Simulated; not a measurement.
# The hydrogen interstitial H_i (bond centre, by P) in BP (F-43m) at charge −1, part 2 of 2

Wanted: the geometry of H_i (bond centre, by P) at charge −1 in BP (F-43m), and the states that it brings. We take a cell of 54 host atoms with 1 H put in.

Plane-wave PAW DFT, r2SCAN; relaxation and single points of a defect supercell at fixed charge in a uniform background.

So far. Step 2 (Relaxing the atoms, r2SCAN): Among the bonds that opened: P10–B35 1.96 to 2.78 Å.

## Step 3: Levels and charges at this geometry

Level of this step: plane-wave PAW DFT, r2SCAN; single point of a charged defect supercell on the structure relaxed with r2SCAN.

This run also reports how far each state near the gap is spread, and the spin density at the nuclei.

Contents of qm1_M2.point/input.yaml:

```yaml
crystal:
  checkpoint: "../qm1_M2.relax.run"
  host: checkpoint
total_charge: -1
basis:
  ecutwfc: 500
  xc_grid: 2
hamiltonian:
  xc: r2scan
kpoints:
  mp_grid: { grid: [2, 2, 2], shift: [0.5, 0.5, 0.5] }
magnetization:
  spin_polarized: true
  initial_magnetization: 2
  spin_locking: { lock_magnetization: hard }
scf:
  occupations: { method: fixed }
  max_iter: 60
output:
  forces: true
  eigenvalues: true
  charged_corrections:
    epsilon: 9.31
    static_epsilon: 9.42
    defect_position: [0.291667, 0.625, 0.625]
  eigenstates: { localisation: true }
  populations: true
  efg: {}
checkpoint:
  read: "../qm1_M2.relax.run"
  write: "../qm1_M2.point.run"
  compress: false
  write_wavefunctions: false
  write_every: 100000
```

Command:

```sh
dft run input.yaml --threads 4 --pin off --max-ram 7536MiB --backend cpu --events-out ev --progress --plain --runs-dir out
```

Numbers of over 12 decimals in the logs are rounded to 6 here.

The program printed:

```text
[...]
crystal.checkpoint: the structure is that of <dir>, a `relax` run, at its step 9: its result, under r2scan at a charge of -1 e; 55 atoms read, 0 with a starting moment; crystal.structure_sha256 for this input is
[...]
Crystal: 55 atoms, lattice volume = 630.197 Å³
Basis set: ecut = 500 eV, 16049 PW (Γ), exchange–correlation on 144×144×144 points (8 copies of the dense FFT grid, shifted against one another)
Bands: 165, of which v1, the nominal top of the filled ones, is band 109 counted from 1 (108 counted from 0)
Symmetry: 1 space group operations
[...]
k-points: 4 of 8 (time reversal used)
[...]
Stability of the state it starts from, as read at its close in the collinear treatment: not read, because the mixer in use, unlike msr1, does not test its closes by its own steps (another_mixer); its run was given moments
Starting moments: Σ|m| = 2 μB on 55 of 55 sites; this step starts from the density that it was given
[...]
SCF iter   1: F=—  HF=-24752.731196 eV  |F-HF|=—  |Δ(HF+E_count)|=         —  Δρ=3.23e-7 (↑3.16e-7 ↓3.23e-7)  dr2=3.17e-9  dr2_τ=7.75e-12  dr2_m=3.26e-12  M=2.000 μB ∫|m|=2.082 μB  β_m=1.20  ethr=4.61e-12  ⟨swp⟩=3.0  Hψ=3093  notcnv=0
[...]
SCF iter   2: F=-24752.731196 eV  HF=-24752.731196 eV  |F-HF|=1.64e-10  |Δ(HF+E_count)|=  1.49e-10  Δρ=2.46e-7 (↑2.46e-7 ↓2.45e-7)  dr2=1.97e-9  dr2_τ=3.96e-12  dr2_m=9.57e-14  M=2.000 μB ∫|m|=2.082 μB  ethr=1.46e-12  ⟨swp⟩=1.0  Hψ=1352  notcnv=0
SCF 1 converged in 2 iterations: F = -24752.731196 eV  dr2 = 1.97e-9
[...]
this state was not tested for a lower state beside it, because the mixer in use, unlike msr1, does not test its closes by its own steps (another_mixer; see scf.mixing.algorithm and scf.lower_state_search)
SCF converged after 2 iterations
Magnetization: 2.0000 μB (110.0000 up, 108.0000 down)
Absolute magnetization: 2.0852 μB (∫|ρ↑−ρ↓|, with the PAW one-centre terms)
[...]
Per-site moments (μB) at R_I (Å): [(0.00566204, 0.808558), (0.00488959, 0.810390), (0.00618085, 0.808668), [... 52 left out ...]
Free energy (F): -24752.731196 eV
[...]
Internal energy: -24752.731196 eV  (E = F + TS)
E sigma→0 (E₀):  -24752.731196 eV
Fermi energy:    10.816178 (↑ 10.999508, ↓ 8.973716) eV
[...]
--- Forces (eV/Å), atoms counted from 1 ---
  atom   1  B     -0.00008177    -0.00010019     0.00008986
  atom   2  P     -0.00005775     0.00052313    -0.00012201
  [... 7 atoms left out ...]
  atom  10  P     -0.00103284    -0.00207472     0.00038453
  [... 1 atom left out ...]
  atom  12  P     -0.00048951     0.00042789    -0.00002945
  [... 3 atoms left out ...]
  atom  16  P     -0.00031378    -0.00086460    -0.00017996
  atom  17  B      0.00006649    -0.00059516     0.00064109
  [... 10 atoms left out ...]
  atom  28  P      0.00013330    -0.00028954    -0.00101148
  atom  29  B     -0.00036487     0.00088988     0.00005818
  [... 3 atoms left out ...]
  atom  33  B      0.00094482     0.00016650    -0.00016433
  [... 1 atom left out ...]
  atom  35  B      0.00012089     0.00088635     0.00154687
  [... 11 atoms left out ...]
  atom  47  B      0.00012975    -0.00024279    -0.00017953
  [... 7 atoms left out ...]
  atom  55  H      0.00001690     0.00093351    -0.00151717
  max |Σ_I F_I| component: 4.30e-3 eV/Å
--- PAW observables at the nuclei: V_zz in 10²¹ V/m², potentials from the cell's mean, atoms counted from 1 ---
  [... 18 lines on atoms farther from the defect left out ...]
  atom  10  P  V_zz =    +3.848287   η = 0.0014   by run symmetry: allowed
            electrostatic potential = -1495.449345 V   contact ρ = 15992.177474 e/Å³   contact ρ_s (e/Å³): all electrons +1.795725, valence +1.417085
  [... 2 lines on atoms farther from the defect left out ...]
  atom  12  P  V_zz =    -1.097147   η = 0.4988   by run symmetry: allowed
[...]
atom  16  P  V_zz =    -1.096125   η = 0.4944   by run symmetry: allowed
[...]
atom  17  B  V_zz =    +0.160163   η = 0.9194   by run symmetry: allowed
[...]
atom  28  P  V_zz =    -1.094224   η = 0.4986   by run symmetry: allowed
[...]
atom  29  B  V_zz =    +0.159913   η = 0.9076   by run symmetry: allowed
[...]
atom  33  B  V_zz =    +0.160133   η = 0.9236   by run symmetry: allowed
[...]
atom  35  B  V_zz =    +0.251851   η = 0.0015   by run symmetry: allowed
[...]
atom  47  B  V_zz =    -0.061723   η = 0.6842   by run symmetry: allowed
[...]
atom  55  H  V_zz =    +2.658246   η = 0.0002   by run symmetry: allowed
[...]
--- Charged-cell corrections in eV (Makov–Payne, q = -1.000 e, ε = 9.310 of the electrons, 9.420 with the ions) ---
[...]
E_corr1          = +0.260527  (monopole, q²α_M/2εL)
  F Makov-Payne    = n/a  (the rows are of the electrons' constant alone; dft place-levels tells what screens the charge)
[...]
--- Band table (eV; the first three rows and the last of 8) ---
[...]
[... further k-points left out ...]
--- Löwdin populations: 55 sites ---
  site symbol       q [e]    m [muB]
     0      B      3.7060     0.0168
     1      P      4.2595     0.0145
  [... 7 atoms left out ...]
     9      P      4.2973     0.5056
  [... 1 atom left out ...]
    11      P      4.2303     0.0108
  [... 3 atoms left out ...]
    15      P      4.2299     0.0107
    16      B      3.7306     0.0074
  [... 10 atoms left out ...]
    27      P      4.2301     0.0109
    28      B      3.7306     0.0072
  [... 3 atoms left out ...]
    32      B      3.7306     0.0074
  [... 1 atom left out ...]
    34      B      3.6760     0.2810
  [... 11 atoms left out ...]
    46      B      3.7064     0.0232
  [... 7 atoms left out ...]
    54      H      0.9714    -0.0133
  spilling = 0.009384 (of n_electrons = 218.000000)
```

Elapsed: 56 s, on 4 threads of Arm Neoverse V1, shared host; peak memory 3 GiB; 3.6 min of CPU time.

From eigenstates.tsv, first k-point; energies on the run's zero. The participation number counts the atoms that a state is spread over, of 55; bands count from 0.

| spin | band | energy (eV) | occupation | participation | largest share on | share |
| --- | --- | --- | --- | --- | --- | --- |
| down | 102 | 7.702 | 1.00 | 46.7 | B13 | 0.03 |
| down | 103 | 8.025 | 1.00 | 52.3 | B3 | 0.03 |
| down | 104 | 8.026 | 1.00 | 52.3 | B7 | 0.03 |
| down | 105 | 8.214 | 1.00 | 54.2 | B37 | 0.02 |
| down | 106 | 8.973 | 1.00 | 53.4 | B23 | 0.02 |
| down | 107 | 8.974 | 1.00 | 53.4 | B31 | 0.02 |
| down | 108 | 10.633 | 0.00 | 21.7 | P10 | 0.16 |
| down | 109 | 11.076 | 0.00 | 54.2 | P38 | 0.02 |
| down | 110 | 11.078 | 0.00 | 54.3 | P38 | 0.02 |
| down | 111 | 11.220 | 0.00 | 46.2 | B35 | 0.05 |
| down | 112 | 11.427 | 0.00 | 51.1 | P30 | 0.03 |
| up | 104 | 7.994 | 1.00 | 52.9 | B7 | 0.02 |
| up | 105 | 8.148 | 1.00 | 53.8 | B37 | 0.02 |
| up | 106 | 8.942 | 1.00 | 53.4 | B23 | 0.02 |
| up | 107 | 8.942 | 1.00 | 53.4 | B31 | 0.02 |
| up | 108 | 9.868 | 1.00 | 10.8 | P10 | 0.25 |
| up | 109 | 10.999 | 1.00 | 54.2 | P38 | 0.02 |
| up | 110 | 11.024 | 0.00 | 54.2 | P38 | 0.02 |
| up | 111 | 11.027 | 0.00 | 47.5 | B35 | 0.06 |
| up | 112 | 11.355 | 0.00 | 50.3 | P22 | 0.03 |
| up | 113 | 11.374 | 0.00 | 50.6 | P52 | 0.03 |
| up | 114 | 11.464 | 0.00 | 50.7 | B37 | 0.03 |

Under r2SCAN at the first k-point of a 2×2×2 shifted mesh, the highest filled state is spin up, spread over 54 of 55 atoms, and the lowest empty one, 0.37 eV below it, is spin down, spread over 22 of 55 atoms.

Löwdin populations of the atoms near the centre, and their excess over far atoms of the same element, which can also hold differences between inequivalent host sites (the log counts sites from 0):

| atom | distance from the centre (Å) | electrons | excess |
| --- | --- | --- | --- |
| H55 | 0.09 | 0.971 | - |
| B35 | 1.33 | 3.676 | -0.032 |
| P10 | 1.46 | 4.297 | 0.044 |
| P28 | 2.51 | 4.230 | -0.023 |
| P12 | 2.52 | 4.230 | -0.022 |
| P16 | 2.52 | 4.230 | -0.023 |
| B29 | 2.53 | 3.731 | 0.023 |
| B33 | 2.54 | 3.731 | 0.023 |

The largest moments in the atoms' spheres: P10 0.08, B35 0.05, B31 0.02, B53 0.02, B23 0.02, P46 0.01 μB.

Contact couplings A = (2/3) μ0 ge μB gN μN ρs / (2S h), for each element's most abundant magnetic isotope:

| atom | isotope | distance from the centre (Å) | contact spin density (e/Å³) | A (MHz) |
| --- | --- | --- | --- | --- |
| P10 | 31P | 1.46 | 1.80 | 241.0 |
| P8 | 31P | 4.08 | 0.496 | 66.6 |
| P46 | 31P | 4.09 | 0.495 | 66.4 |
| P4 | 31P | 4.08 | 0.485 | 65.1 |
| B35 | 11B | 1.33 | 0.517 | 54.9 |
| P22 | 31P | 3.34 | 0.342 | 45.8 |
| P14 | 31P | 3.35 | 0.342 | 45.8 |
| P48 | 31P | 3.35 | 0.338 | 45.4 |
| P32 | 31P | 4.05 | 0.208 | 27.9 |
| P54 | 31P | 4.05 | 0.203 | 27.3 |

From the caveats of place-levels on the r2SCAN run of this state at a 2×2×2 shifted mesh, each cut to its opening words:

- charge −1 (2 μB): it parts from the run at its places by a charge that spreads by about 2.9 Å along one vector (1.4 Å or more is wide), by its potential at epsilon 9.31, taken [...]
- charge −1 (2 μB): its moments are held at its close (magnetization.spin_locking), by a field of 0.183 eV a Bohr magneton, and its energy and levels are of the state that this [...]
- charge −1 (2 μB): flagged: stability check not made

## Step 4: Summary of results

| Item | Value |
| --- | --- |
| charge | −1 |
| total moment | 2.00 μB, locked in the input |
| energy over the lowest state of this charge, uncorrected | 0.43 eV |
| energy gained in the first finished relaxation of this state as set up | 11.33 eV, from the start as set up |
| largest displacement from the places given at the start | 0.47 Å |
| neighbours of H55 | B 1.23, P 1.55, P 2.45, P 2.45, P 2.46, B 2.60, B 2.60, B 2.60 Å |
| highest filled state at the first k-point | spin up, spread over 54 of 55 atoms |
| lowest empty state at the first k-point | 0.37 eV below it, spin down, spread over 22 of 55 atoms |

In words: At charge −1 the cell relaxes by 11.33 eV from its start (a figure that depends in part on that start) in its first finished relaxation; after the last one (r2SCAN) atoms stand up to 0.47 Å from the places given at the start; at the first k-point the highest filled state is spread over 54 of 55 atoms and the lowest empty one lies 0.37 eV below it. place-levels (r2SCAN) holds charge −1 at 0 μB (lowest) and 2 μB (0.38 eV over the lowest), and puts (0/−1) at 1.53 eV above the valence top, with a gap of 1.41 eV. Another run of this charge, with another spin or start, lies 0.43 eV lower under r2SCAN at a 2×2×2 shifted mesh, so this is not the ground state. The energy fell by 11.326 eV from the randomly displaced start; against the sites as typed, P10 ends farthest off, by 0.47 Å, once the mean shift is taken out. Under r2SCAN the spin or a carrier reads as spread out; as far as it is, those hyperfine couplings shrink as the cell grows and aren't those of a centre alone. Keep in mind: r2SCAN makes the gap too small and tends to spread out bound carriers.

[Logs are printed without paths, hosts, clocks, repeated set-up lines and the standing remarks that a program may print on its own settings, such as how far it seeks lower states.]

[Hosts, paths, dates, database ids (printed as entryN), source tags and the programs' standing remarks are cut or masked in the printed files.]

[A defect's name tells the site on which it was built; relaxed atoms can leave that site.]

[For some hosts the program warned that the k-mesh of the response run may be too coarse for force constants and the static dielectric constant; such warnings are not shown here.]
